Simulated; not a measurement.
# Magnetic state of Mn3ZnC from several starts, part 2 of 2

Aim: find out whether Mn3ZnC carries moments, and which collinear order costs least.

Plane-wave spin-polarised DFT; first run at PBE; each input names its own settings.

So far, largest site moment (μB): step 2 (run 1 (ferro +++)) 2.10; step 3 (start 2: antiferro q=(0,0,1/2) +−+−+−) 1.88; step 4 (run 3 (antiferro q=(0,1/2,1/2) +−+−+−)) 2.24; step 5 (start 4: antiferro q=(0,0,1/2) +−+−−+) 2.10.

**6. Run 5 (ferri ++−)**

Level of this step: PBE; plane-wave spin-polarised DFT, collinear, PAW, self-consistent single point; PAW set soft_1.

Input file input.yaml:

```yaml
crystal:
  lattice:
    - [3.875537, 0.0, 0.0]
    - [0.0, 3.875537, 0.0]
    - [0.0, 0.0, 3.875537]
  atoms:
    - { symbol: Mn, position: [0.0, 0.5, 0.5], spin: 3.5 }
    - { symbol: Mn, position: [0.5, 0.5, 0.0], spin: 3.5 }
    - { symbol: Mn, position: [0.5, 0.0, 0.5], spin: -3.5 }
    - { symbol: Zn, position: [0.0, 0.0, 0.0] }
    - { symbol: C, position: [0.5, 0.5, 0.5] }
magnetization:
  spin_polarized: true
kpoints:
  mp_grid: { grid: [8, 8, 8] }
hamiltonian:
  xc: pbe
  pseudopotentials: { kind: paw, paw: { folder: soft_1 } }
scf:
  occupations: { method: fermi_dirac, width: 0.05 }
  lower_state_search: "off"
checkpoint:
  write: ground.run
  compress: false
  write_wavefunctions: false
  write_every: 100000
```

Started as:

```console
> dft run input.yaml --threads 4 --pin off --max-ram 8192MiB --backend cpu --events-out ev --progress --plain --runs-dir out
```

Numbers of over 12 decimals in the logs are rounded to 6 here.

The program printed:

```text
[...]
Crystal: 5 atoms, lattice volume = 58.210 Å³
Basis set: ecut = 420 eV, 1141 PW (Γ)
Bands: 43, of which v1, the nominal top of the filled ones, is band 31 counted from 1 (30 counted from 0)
Symmetry: 16 space group operations
[...]
k-points: 75 of 512
[...]
Starting moments: Σ|m| = 10.5 μB on 3 of 5 sites
[...]
Per-site moments (μB) at R_I (Å): [(1.496373, 0.79932950625), (1.496373, 0.79932950625), (-2.218105, 0.79932950625), (-0.021012, 1.130423), (-0.026423, 0.79932950625)]
Free energy (F): -15266.420100 eV
[...]
Internal energy: -15266.379402 eV  (E = F + TS)
E sigma→0 (E₀):  -15266.399751 eV
Entropy (-TS):   -0.040698 eV (-8.140 meV/atom)
Fermi energy:    15.022966 eV
[...]
[key lines of the parts left out:]
SCF converged after 22 iterations
Magnetization: 0.8129 μB (30.9064 up, 30.0936 down)
```

Run time: 9.7 s. Hardware: 4 threads of Arm Neoverse V2, shared host; peak memory 0.54 GiB.

The run ends ferrimagnetic, with moments up to 2.22 μB, 40.2 meV an atom above the first run in free energy.

**7. Start 6: antiferro q=(1/2,1/2,1/2) +−+−+−**

This order needs a doubled cell of 10 atoms.

input.yaml, the sections that differ from step 6:

```yaml
crystal:
  lattice:
    - [7.751074, 0.0, 0.0]
    - [3.875537, 3.875537, 0.0]
    - [3.875537, 0.0, 3.875537]
  atoms:
    - { symbol: Mn, position: [0.5, 0.5, 0.5], spin: 3.5 }
    - { symbol: Mn, position: [0.0, 0.5, 0.5], spin: -3.5 }
    - { symbol: Mn, position: [0.0, 0.5, 0.0], spin: 3.5 }
    - { symbol: Mn, position: [0.5, 0.5, 0.0], spin: -3.5 }
    - { symbol: Mn, position: [0.0, 0.0, 0.5], spin: 3.5 }
    - { symbol: Mn, position: [0.5, 0.0, 0.5], spin: -3.5 }
    - { symbol: Zn, position: [0.0, 0.0, 0.0] }
    - { symbol: Zn, position: [0.5, 0.0, 0.0] }
    - { symbol: C, position: [0.75, 0.5, 0.5] }
    - { symbol: C, position: [0.25, 0.5, 0.5] }
kpoints:
  mp_grid: { grid: [4, 8, 8] }
# magnetization, hamiltonian, scf, checkpoint: as in step 6
```

The program printed:

```text
[...]
Crystal: 10 atoms, lattice volume = 116.419 Å³
Basis set: ecut = 420 eV, 2229 PW (Γ)
Bands: 86, of which v1, the nominal top of the filled ones, is band 61 counted from 1 (60 counted from 0)
Symmetry: 12 space group operations
[...]
k-points: 35 of 256
[...]
Starting moments: Σ|m| = 21 μB on 6 of 10 sites
[...]
Free energy (F): -30532.928178 eV
[...]
Internal energy: -30532.833908 eV  (E = F + TS)
E sigma→0 (E₀):  -30532.881043 eV
Entropy (-TS):   -0.094270 eV (-9.427 meV/atom)
Fermi energy:    15.034563 eV
[...]
[key lines of the parts left out:]
SCF converged after 14 iterations
Magnetization: 0.0000 μB (61.0000 up, 61.0000 down)
```

Elapsed: 5.6 s, on 4 threads; peak memory 0.83 GiB; 22 s of CPU time.

The run ends antiferromagnetic, with moments up to 1.69 μB, 31.4 meV an atom above the first run in free energy.

**8. Energies of the orders**

Lowest of the starts tried; no proof of the ground state. Ranking, by row:

| typed order | final state | order kept | energy over the lowest (meV an atom) | energy (meV a magnetic atom) | largest moment (μB) | net moment (μB a cell) | atoms |
| --- | --- | --- | --- | --- | --- | --- | --- |
| ferro +++ | ferromagnetic | yes | 0 | 0 | 2.098 | 6.959 | 5 |
| antiferro q=(0,1/2,1/2) +-+-+- | antiferromagnetic | yes | 24.59 | 40.98 | 2.24 | 0 | 10 |
| antiferro q=(0,0,1/2) +-+--+ | antiferromagnetic | yes | 25.06 | 41.76 | 2.096 | 0 | 10 |
| antiferro q=(0,0,1/2) +-+-+- | antiferromagnetic | yes | 30.3 | 50.5 | 1.882 | 0 | 10 |
| antiferro q=(1/2,1/2,1/2) +-+-+- | antiferromagnetic | yes | 31.44 | 52.4 | 1.69 | 0 | 10 |
| ferri ++- | ferrimagnetic | yes | 40.24 | 67.06 | 2.218 | 0.813 | 5 |

**9. Do the couplings give these energies?**

Couplings from a run on the lowest state (constrained moments), the nearest shells, then any above a tenth of the largest J:

| pair | distance (Å) | mean J (meV) | range within the shell (meV) |
| --- | --- | --- | --- |
| Mn–Mn | 2.74 | -4.35 | 0 |
| Mn–Mn | 3.88 | -13.2 | 4.9 |
| Mn–Mn | 4.75 | 6.39 | 0 |
| Mn–Mn | 5.48 | 2.04 | 6.9 |
| Mn–Mn | 6.13 | 0.850 | 0 |
| Mn–Mn | 6.71 | 0.209 | 0 |
| Mn–Mn | 7.25 | -0.396 | 0 |
| Mn–Mn | 7.75 | 1.80 | 1.0 |

With E = −Σ J e·e over ordered pairs, summed pair by pair out to 8.22 Å, the orders cost (meV a magnetic atom):

```
                     typed order  self-consistent  from the couplings
                       ferro +++              0.0                 0.0
  antiferro q=(0,1/2,1/2) +-+-+-             41.0                -8.4
    antiferro q=(0,0,1/2) +-+--+             41.8                 9.8
    antiferro q=(0,0,1/2) +-+-+-             50.5                86.0
antiferro q=(1/2,1/2,1/2) +-+-+-             52.4               -90.8
                       ferri ++-             67.1                86.5
```

**10. What came out**

| Item | Value |
| --- | --- |
| lowest state found | ferromagnetic (typed ferro +++) |
| largest site moment in that state | 2.10 μB |
| net moment a cell in that state | 6.96 μB |
| next state | antiferromagnetic, 41.0 meV a magnetic atom higher |

Of the runs that finished, the ferromagnetic state from the start «ferro +++» lies lowest, with moments up to 2.10 μB, 41 meV a magnetic atom below the next, an antiferromagnetic state. A coupling run on the lowest state with moments reads a negative rotation (-335 meV a cell at q = (-0.50, -0.50, -0.50) of its cell, a point of a coarse mesh), so another order, collinear or not, may lie lower; for orders in the ranking the self-consistent energies outweigh this reading. The couplings rank the orders otherwise than the self-consistent runs; why was not tested.

**Limits.** Only free energies at a smearing of 0.05 eV are compared; with states at the Fermi level the differences shift at zero width. Only 6 distinct end states were reached, which is no proof of the ground state: further patterns and wavevectors are not in the ranking. The cell is a computed entry of a database, at its computed volume; whether it is the phase that this substance takes at low temperature was not checked, so the results belong to this structure alone. The program's own search for lower states was off in the run that this rests on.

[Logs and program files are shortened in this print: banners, set-up blocks, solver, clock and traceback lines can be left out without a mark of their own.]

[Logs are printed without paths, hosts, clocks, repeated set-up lines and the standing remarks that a program may print on its own settings, such as how far it seeks lower states.]

[Hosts, paths, dates, database ids (printed as entryN), source tags and the programs' standing remarks are cut or masked in the printed files.]

[Where a cell is said to come from a database of computed structures, the database is the Materials Project.]
